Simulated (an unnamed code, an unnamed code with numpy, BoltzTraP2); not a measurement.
# Band extrema and thermoelectric coefficients of AlP, part 2 of 2

Wanted: the gap, valleys, effective masses and constant-relaxation-time transport of AlP.

unnamed code; DFT LDA, scalar-relativistic, plane waves, PAW.

So far. Step 5 (Bands over the whole zone): On this path the gap is indirect, 1.79 eV, with the valence top at Γ and the conduction bottom at M. The least direct gap is 2.34 eV. Step 8 (Curvature at the band edges): The refined gap is 1.786 eV, 41 meV under the value on the ground-state mesh, which misses an extremum.

### 9. Boltzmann transport at constant relaxation time

The bands are interpolated by star functions and summed on a fine mesh. With rigid bands and one relaxation time τ, the Seebeck coefficient is free of τ and the conductivities scale with it.

This step: DFT LDA, scalar-relativistic, plane waves, PAW (unnamed code with numpy post-processing).

Numbers from this step:

```
hole density-of-states mass at 300 K     : 1.59 m_e, all valleys
electron density-of-states mass at 300 K : 1.23 m_e, all valleys; rough where light
gap used                                 : 1.786 eV
```

Rigid bands, constant relaxation time; rows that the mesh does not resolve are left out; y agrees with x. Transport, by row, the first 40 of 48 rows:

| T (K) | doping (cm^-3, + holes) | mu - E_VBM (eV) | S x (uV/K) | S z (uV/K) | sigma/tau x (1/(Ω m s)) | sigma/tau z (1/(Ω m s)) | kappa_e/tau x (W/(m K s)) | kappa_e/tau z (W/(m K s)) | S² sigma/tau x (W/(m K² s)) | S² sigma/tau z (W/(m K² s)) | R_H, B along z (cm³/C) | Lorenz number (1e-8 V²/K²) | conductivity mass (m_e) | minority/majority carriers | mean S with tau ~ 1/DOS (uV/K) |
| --- | --- | --- | --- | --- | --- | --- | --- | --- | --- | --- | --- | --- | --- | --- | --- |
| 300 | -1.00e21 | 2.014 | -59.8 | -59.4 | 1.01e20 | 4.26e19 | 6.77e14 | 2.81e14 | 3.61e11 | 1.50e11 | -0.00251 | 2.23 | 0.346 | 7.50e-36 | -38 |
| 300 | -3.00e20 | 1.91 | -97.6 | -135.2 | 3.32e19 | 1.05e19 | 2.43e14 | 8.00e13 | 3.16e11 | 1.92e11 | -0.00847 | 2.45 | 0.33 | 1.40e-33 | -33.9 |
| 300 | -1.00e20 | 1.84 | -151.3 | -172.3 | 1.09e19 | 2.80e18 | 7.40e13 | 2.47e13 | 2.49e11 | 8.32e10 | -0.0268 | 2.34 | 0.344 | 6.20e-32 | -102.5 |
| 300 | -3.00e19 | 1.79 | -239.1 | -247.2 | 3.17e18 | 8.13e17 | 2.02e13 | 6.61e12 | 1.81e11 | 4.97e10 | -0.0932 | 2.19 | 0.354 | 1.40e-30 | -190.1 |
| 300 | -1.00e19 | 1.756 | -329.1 | -333.6 | 1.05e18 | 2.70e17 | 6.51e12 | 2.11e12 | 1.13e11 | 3.01e10 | -0.283 | 2.13 | 0.358 | 1.60e-29 | -279.1 |
| 300 | -3.00e18 | 1.724 | -431.3 | -434.5 | 3.13e17 | 8.11e16 | 1.93e12 | 6.22e11 | 5.81e10 | 1.53e10 | -0.947 | 2.11 | 0.359 | 1.90e-28 | -380.7 |
| 300 | -1.00e18 | 1.694 | -525.5 | -528.4 | 1.04e17 | 2.70e16 | 6.40e11 | 2.06e11 | 2.87e10 | 7.55e9 | -2.84 | 2.11 | 0.359 | 1.70e-27 | -474.8 |
| 300 | -1.00e17 | 1.635 | -723.7 | -726.5 | 1.04e16 | 2.70e15 | 6.39e10 | 2.06e10 | 5.45e9 | 1.43e9 | -28.5 | 2.1 | 0.36 | 1.70e-25 | -672.9 |
| 300 | 1.00e17 | 0.1608 | 745.5 | 750.2 | 3.17e15 | 2.12e15 | 1.74e10 | 1.35e10 | 1.76e9 | 1.19e9 | 116 | 1.9 | 0.998 | 1.70e-25 | 699.6 |
| 300 | 1.00e18 | 0.1011 | 547.1 | 552 | 3.17e16 | 2.12e16 | 1.74e11 | 1.35e11 | 9.50e9 | 6.46e9 | 11.5 | 1.9 | 0.998 | 1.70e-27 | 501.4 |
| 300 | 3.00e18 | 0.0723 | 452.7 | 457.8 | 9.53e16 | 6.36e16 | 5.23e11 | 4.07e11 | 1.95e10 | 1.33e10 | 3.84 | 1.91 | 0.998 | 1.90e-28 | 407.1 |
| 300 | 1.00e19 | 0.0398 | 349.8 | 355.7 | 3.18e17 | 2.12e17 | 1.76e12 | 1.37e12 | 3.89e10 | 2.68e10 | 1.14 | 1.92 | 0.997 | 1.60e-29 | 304.7 |
| 300 | 3.00e19 | 0.0076 | 257.6 | 265.6 | 9.55e17 | 6.35e17 | 5.40e12 | 4.18e12 | 6.34e10 | 4.48e10 | 0.369 | 1.96 | 0.997 | 1.50e-30 | 213.9 |
| 300 | 1.00e20 | -0.0365 | 163.7 | 176.7 | 3.16e18 | 2.13e18 | 1.91e13 | 1.47e13 | 8.46e10 | 6.65e10 | 0.102 | 2.09 | 1 | 8.40e-32 | 123.5 |
| 300 | 3.00e20 | -0.0978 | 97.4 | 114.4 | 9.07e18 | 6.73e18 | 6.15e13 | 4.85e13 | 8.60e10 | 8.81e10 | 0.0281 | 2.3 | 1.02 | 2.60e-33 | 62.9 |
| 300 | 1.00e21 | -0.2149 | 56.3 | 63.6 | 2.91e19 | 2.66e19 | 2.06e14 | 1.87e14 | 9.22e10 | 1.07e11 | 0.00717 | 2.36 | 0.998 | 8.50e-36 | 36 |
| 600 | -1.00e21 | 2.001 | -105 | -114.8 | 9.80e19 | 4.11e19 | 1.23e15 | 5.14e14 | 1.08e12 | 5.41e11 | -0.0026 | 2.1 | 0.357 | 2.30e-18 | -62.4 |
| 600 | -3.00e20 | 1.879 | -174 | -202.2 | 3.15e19 | 1.14e19 | 4.08e14 | 1.45e14 | 9.53e11 | 4.65e11 | -0.00859 | 2.16 | 0.341 | 7.80e-17 | -100.1 |
| 600 | -1.00e20 | 1.798 | -250.5 | -284.7 | 1.06e19 | 3.46e18 | 1.39e14 | 4.89e13 | 6.67e11 | 2.81e11 | -0.0262 | 2.21 | 0.342 | 1.10e-15 | -174 |
| 600 | -3.00e19 | 1.725 | -346.8 | -381.1 | 3.19e18 | 1.00e18 | 4.16e13 | 1.48e13 | 3.83e11 | 1.45e11 | -0.0882 | 2.21 | 0.344 | 1.50e-14 | -270.5 |
| 600 | -1.00e19 | 1.665 | -439.2 | -473.3 | 1.06e18 | 3.30e17 | 1.38e13 | 4.94e12 | 2.05e11 | 7.38e10 | -0.266 | 2.21 | 0.345 | 1.50e-13 | -363 |
| 600 | -3.00e18 | 1.602 | -542.2 | -576.1 | 3.18e17 | 9.85e16 | 4.14e12 | 1.48e12 | 9.36e10 | 3.27e10 | -0.887 | 2.21 | 0.345 | 1.70e-12 | -466 |
| 600 | -1.00e18 | 1.545 | -636.6 | -670.5 | 1.06e17 | 3.28e16 | 1.38e12 | 4.95e11 | 4.30e10 | 1.47e10 | -2.66 | 2.21 | 0.345 | 1.50e-11 | -560.5 |
| 600 | -1.00e17 | 1.426 | -835 | -868.8 | 1.06e16 | 3.28e15 | 1.38e11 | 4.95e10 | 7.39e9 | 2.47e9 | -26.6 | 2.21 | 0.345 | 1.50e-9 | -758.8 |
| 600 | 1.00e17 | 0.3758 | 842.4 | 863.4 | 3.06e15 | 2.29e15 | 3.65e10 | 3.10e10 | 2.17e9 | 1.71e9 | 93 | 2.06 | 1.01 | 1.50e-9 | 788.9 |
| 600 | 1.00e18 | 0.2567 | 644 | 665 | 3.06e16 | 2.29e16 | 3.65e11 | 3.10e11 | 1.27e10 | 1.01e10 | 9.3 | 2.06 | 1.01 | 1.50e-11 | 590.6 |
| 600 | 3.00e18 | 0.1996 | 549.5 | 570.5 | 9.18e16 | 6.87e16 | 1.10e12 | 9.29e11 | 2.77e10 | 2.24e10 | 3.1 | 2.06 | 1.01 | 1.70e-12 | 496.1 |
| 600 | 1.00e19 | 0.1365 | 446.2 | 467.3 | 3.06e17 | 2.29e17 | 3.66e12 | 3.10e12 | 6.09e10 | 5.01e10 | 0.925 | 2.07 | 1.01 | 1.50e-13 | 393 |
| 600 | 3.00e19 | 0.0772 | 353 | 374.3 | 9.15e17 | 6.90e17 | 1.10e13 | 9.34e12 | 1.14e11 | 9.67e10 | 0.304 | 2.08 | 1.01 | 1.60e-14 | 300.2 |
| 600 | 1.00e20 | 0.0064 | 254.3 | 275.8 | 3.03e18 | 2.33e18 | 3.74e13 | 3.16e13 | 1.96e11 | 1.78e11 | 0.0878 | 2.11 | 1.01 | 1.20e-15 | 203 |
| 600 | 3.00e20 | -0.0733 | 173.3 | 193.3 | 8.93e18 | 7.29e18 | 1.15e14 | 9.77e13 | 2.68e11 | 2.73e11 | 0.0268 | 2.17 | 1.01 | 8.50e-17 | 126 |
| 600 | 1.00e21 | -0.2032 | 103.5 | 114.5 | 2.91e19 | 2.70e19 | 3.86e14 | 3.53e14 | 3.12e11 | 3.54e11 | 0.00725 | 2.2 | 0.993 | 2.10e-18 | 69.1 |
| 900 | -1.00e21 | 1.978 | -141.7 | -156.4 | 9.46e19 | 4.04e19 | 1.66e15 | 7.42e14 | 1.90e12 | 9.88e11 | -0.00273 | 1.97 | 0.368 | 2.30e-12 | -90.4 |
| 900 | -3.00e20 | 1.835 | -225.5 | -249.2 | 2.99e19 | 1.17e19 | 5.28e14 | 2.11e14 | 1.52e12 | 7.25e11 | -0.00886 | 1.97 | 0.355 | 4.80e-11 | -152.9 |
| 900 | -1.00e20 | 1.733 | -311.5 | -339.5 | 1.01e19 | 3.76e18 | 1.80e14 | 6.98e13 | 9.83e11 | 4.34e11 | -0.0266 | 1.99 | 0.352 | 5.40e-10 | -233.1 |
| 900 | -3.00e19 | 1.633 | -411.7 | -441.2 | 3.05e18 | 1.11e18 | 5.45e13 | 2.09e13 | 5.17e11 | 2.16e11 | -0.0887 | 2 | 0.351 | 6.60e-9 | -331.6 |
| 900 | -1.00e19 | 1.546 | -505.3 | -535.3 | 1.02e18 | 3.68e17 | 1.82e13 | 6.98e12 | 2.60e11 | 1.06e11 | -0.266 | 2 | 0.351 | 6.10e-8 | -424.8 |
| 900 | -3.00e18 | 1.452 | -608.6 | -638.8 | 3.06e17 | 1.10e17 | 5.46e12 | 2.10e12 | 1.13e11 | 4.50e10 | -0.887 | 2 | 0.351 | 6.80e-7 | -528 |
| 900 | -1.00e18 | 1.367 | -703.2 | -733.4 | 1.02e17 | 3.68e16 | 1.82e12 | 6.99e11 | 5.04e10 | 1.98e10 | -2.66 | 2.01 | 0.351 | 6.10e-6 | -622.6 |
| 900 | -1.00e17 | 1.188 | -901.1 | -930.7 | 1.02e16 | 3.68e15 | 1.92e11 | 7.84e10 | 8.28e9 | 3.19e9 | -26.6 | 2.13 | 0.351 | 6.10e-4 | -820.4 |

Mean of the diagonal. The Seebeck coefficient by p-type doping:

```csv
p-type doping (cm^-3),300 K (μV/K),600 K (μV/K),900 K (μV/K)
1.0e17,747,849,907
1.0e18,549,651,712
3.0e18,454,556,618
1.0e19,352,453,514
3.0e19,260,360,420
1.0e20,168,262,319
3.0e20,103,180,232
1.0e21,58.7,107,146
```

The density of states has structure finer than the step of the table below, so its rows give means over 0.2 eV, whole bins alone (the curve runs from -1.5 to 3.28 eV). Peaks (eV: height): -1.28: 4.80, 3.00: 3.16.

The density of states by energy, zero at the valence-band maximum; means over each step:

energy (eV), density of states (states/eV/cell) and a bar:
```
     -1.4       3.93 ##############################
     -1.2       3.75 #############################
     -1.0       2.82 ######################
     -0.8       1.96 ###############
     -0.6       1.38 ###########
     -0.4       0.95 #######
     -0.2       0.58 ####
      0.0       0.11 #
      0.2       0.00 
      0.4       0.00 
      0.6       0.00 
      0.8       0.00 
      1.0       0.00 
      1.2       0.00 
      1.4       0.00 
      1.6       0.00 
      1.8       0.09 #
      2.0       0.65 #####
      2.2       1.07 ########
      2.4       1.44 ###########
      2.6       1.87 ##############
      2.8       2.41 ##################
      3.0       2.70 #####################
```

Settings: bands on 18×18×10 points, 1430 star functions (5 a point), sums on 108×108×55; no shift of the gap.

The thermal density-of-states mass of electrons, 1.2 mₑ, differs from 1.1 mₑ from the curvature and the valley count: higher valleys or non-parabolic bands add states within kT.

### 10. The same bands in BoltzTraP2

BoltzTraP2 reads the same dense bands, as an independent check.

This step: DFT LDA, scalar-relativistic, plane waves, PAW; rigid bands, constant relaxation time (BoltzTraP2 26.3.1).

Command:

```sh
$ btp2 -vv -n 2 interpolate -m 5 -e -0.1 -E 0.1 boltztrap.boltztrap
$ btp2 -vv -n 2 integrate interpolation.bt2 250:800:250
```

Run time: 6.2 s. Hardware: 2 threads of Intel Xeon Platinum 8375C at 2.90GHz (Ice Lake), shared host; peak memory 0.45 GiB.

Resolved: 1.6 or more steps of the interpolation mesh to the thermal or Fermi wavevector, and some 400 points in the thermal shell; interpolated between the rows of .condtens and .halltens to the stated doping; y agrees with x. Transport, by row:

| T (K) | doping (cm^-3, + holes) | mu - E_VBM (eV) | S x (uV/K) | S z (uV/K) | sigma/tau x (1/(Ω m s)) | sigma/tau z (1/(Ω m s)) | kappa_e/tau x (W/(m K s)) | kappa_e/tau z (W/(m K s)) | R_H xyz, B along z (cm³/C) | resolved by the mesh |
| --- | --- | --- | --- | --- | --- | --- | --- | --- | --- | --- |
| 250 | -1.00e21 | 2.014 | -53.7 | -44 | 8.77e19 | 4.00e19 | 6.13e14 | 2.51e14 | -0.00308 | no |
| 250 | -3.00e20 | 1.913 | -75 | -125 | 3.78e19 | 1.04e19 | 1.87e14 | 6.67e13 | -0.00719 | no |
| 250 | -1.00e20 | 1.844 | -142.5 | -142.6 | 1.00e19 | 2.76e18 | 6.67e13 | 1.94e13 | -0.0301 | no |
| 250 | -3.00e19 | 1.798 | -202.4 | -219.6 | 3.16e18 | 7.95e17 | 1.86e13 | 4.83e12 | -0.0935 | no |
| 250 | -1.00e19 | 1.768 | -291.5 | -307.3 | 1.08e18 | 2.62e17 | 5.59e12 | 1.51e12 | -0.272 | no |
| 250 | -1.00e18 | 1.715 | -490.1 | -503.1 | 1.07e17 | 2.59e16 | 5.22e11 | 1.45e11 | -2.73 | no |
| 250 | 1.00e18 | 0.0788 | 529 | 523.1 | 3.13e16 | 2.12e16 | 1.34e11 | 1.11e11 | 11.6 | yes |
| 250 | 1.00e19 | 0.0272 | 330.3 | 328 | 3.17e17 | 2.11e17 | 1.38e12 | 1.12e12 | 1.16 | yes |
| 250 | 3.00e19 | -8.00e-4 | 235.9 | 240.2 | 9.65e17 | 6.30e17 | 4.41e12 | 3.42e12 | 0.382 | yes |
| 250 | 1.00e20 | -0.0411 | 143 | 154.8 | 3.18e18 | 2.12e18 | 1.66e13 | 1.20e13 | 0.106 | no |
| 250 | 3.00e20 | -0.1 | 81.5 | 98 | 9.15e18 | 6.68e18 | 5.19e13 | 4.06e13 | 0.0281 | no |
| 250 | 1.00e21 | -0.2155 | 45.3 | 50 | 2.92e19 | 2.54e19 | 1.71e14 | 1.62e14 | 0.00729 | yes |
| 500 | -1.00e21 | 2.006 | -96.3 | -98.7 | 9.58e19 | 4.07e19 | 1.09e15 | 4.49e14 | -0.00269 | no |
| 500 | -3.00e20 | 1.891 | -147.9 | -180.5 | 3.25e19 | 1.13e19 | 3.54e14 | 1.23e14 | -0.00837 | no |
| 500 | -1.00e20 | 1.815 | -224.5 | -256.9 | 1.08e19 | 3.33e18 | 1.17e14 | 4.17e13 | -0.0262 | no |
| 500 | -3.00e19 | 1.751 | -317.3 | -349.6 | 3.21e18 | 9.51e17 | 3.55e13 | 1.24e13 | -0.0888 | no |
| 500 | -1.00e19 | 1.7 | -408.4 | -440.7 | 1.07e18 | 3.12e17 | 1.18e13 | 4.12e12 | -0.267 | no |
| 500 | -1.00e18 | 1.599 | -605.1 | -637.4 | 1.07e17 | 3.10e16 | 1.18e12 | 4.09e11 | -2.67 | no |
| 500 | 1.00e18 | 0.2018 | 617.5 | 635.2 | 3.09e16 | 2.24e16 | 2.99e11 | 2.51e11 | 9.76 | yes |
| 500 | 1.00e19 | 0.1013 | 419.8 | 437.9 | 3.09e17 | 2.24e17 | 3.02e12 | 2.53e12 | 0.97 | yes |
| 500 | 3.00e19 | 0.0511 | 326.8 | 345.5 | 9.27e17 | 6.74e17 | 9.15e12 | 7.63e12 | 0.319 | yes |
| 500 | 1.00e20 | -0.0104 | 229 | 248.9 | 3.06e18 | 2.28e18 | 3.13e13 | 2.59e13 | 0.0912 | yes |
| 500 | 3.00e20 | -0.0831 | 151.3 | 170.2 | 8.98e18 | 7.16e18 | 9.71e13 | 8.14e13 | 0.0272 | yes |
| 500 | 1.00e21 | -0.2077 | 87.9 | 99.9 | 2.90e19 | 2.66e19 | 3.30e14 | 3.03e14 | 0.00728 | yes |
| 750 | -1.00e21 | 1.99 | -126.5 | -137.3 | 9.57e19 | 4.04e19 | 1.46e15 | 6.33e14 | -0.00269 | no |
| 750 | -3.00e20 | 1.859 | -201.2 | -226.1 | 3.06e19 | 1.16e19 | 4.76e14 | 1.79e14 | -0.00871 | no |
| 750 | -1.00e20 | 1.768 | -284.2 | -314.1 | 1.04e19 | 3.67e18 | 1.61e14 | 5.94e13 | -0.0262 | yes |
| 750 | -3.00e19 | 1.682 | -382.9 | -414.4 | 3.13e18 | 1.07e18 | 4.87e13 | 1.78e13 | -0.0878 | yes |
| 750 | -1.00e19 | 1.608 | -475.9 | -508 | 1.04e18 | 3.55e17 | 1.63e13 | 5.94e12 | -0.264 | yes |
| 750 | -1.00e18 | 1.458 | -673.6 | -705.8 | 1.04e17 | 3.54e16 | 1.62e12 | 5.91e11 | -2.64 | yes |
| 750 | 1.00e18 | 0.344 | 677.8 | 699 | 3.02e16 | 2.40e16 | 4.50e11 | 3.88e11 | 8.69 | yes |
| 750 | 1.00e19 | 0.1943 | 479.9 | 501.1 | 3.01e17 | 2.40e17 | 4.52e12 | 3.90e12 | 0.865 | yes |
| 750 | 3.00e19 | 0.1211 | 386.3 | 407.5 | 9.03e17 | 7.22e17 | 1.36e13 | 1.17e13 | 0.286 | yes |
| 750 | 1.00e20 | 0.036 | 286.3 | 307 | 2.99e18 | 2.43e18 | 4.57e13 | 3.95e13 | 0.0837 | yes |
| 750 | 3.00e20 | -0.055 | 201.5 | 220.1 | 8.87e18 | 7.53e18 | 1.39e14 | 1.21e14 | 0.0263 | yes |
| 750 | 1.00e21 | -0.1938 | 123.4 | 134.9 | 2.90e19 | 2.71e19 | 4.70e14 | 4.29e14 | 0.00731 | yes |

### 11. Results

```yaml
gap: 1.786 eV, indirect
valence_band_maximum: Γ
conduction_band_minimum: M
electron_masses_m: 0.132, 1.02, 1.02
electron_valleys: 3
hole_masses_along_100_from_the_top_branch_down_m: 1.65, 0.18
hole_masses_along_001_from_the_top_branch_down_m: 1.31, 1.31
seebeck_coefficient_at_300_k_n_type_1e19_cm_minus3_x_y_z: -329, -329, -334 µV/K
seebeck_coefficient_at_300_k_p_type_1e19_cm_minus3_x_y_z: 350, 350, 356 µV/K
```

In words: AlP has an indirect gap of 1.79 eV at this level, from Γ to M, with conductivity masses of 0.31 mₑ (from the curvature) for electrons and 1.00 mₑ (thermal average) for holes. The conduction valley is strongly anisotropic: its heaviest mass is 7.7 times its lightest. A second conduction valley lies only 0.249 eV higher and fills at high doping or temperature. The valence top is 2-fold degenerate, so holes have several branches whose masses depend on direction. At 1e20 cm⁻³ and 300 K the power factor over τ is larger for electrons, by a factor of 2.5; equal relaxation times are assumed, which favours heavy bands. Between 1e17 and 1e18 cm⁻³ the Seebeck coefficient of holes falls by 198 µV/K, the (k/e) ln 10 = 198 µV/K a decade of a non-degenerate gas. The Lorenz number goes from 1.90 there (1.86 for one parabolic band at constant τ) to 2.36 at 1e21 cm⁻³, near the degenerate limit of 2.44, in 1e-8 V²/K². Semilocal functionals usually give gaps that are too small, and light masses that are too light along with them.

[Launcher and loader lines and one remark on files are left out of these logs.]

[Logs are printed without paths, hosts, clocks, repeated set-up lines and the standing remarks that a program may print on its own settings, such as how far it seeks lower states.]

[Hosts, paths, dates, database ids (printed as entryN), source tags and the programs' standing remarks are cut or masked in the printed files.]
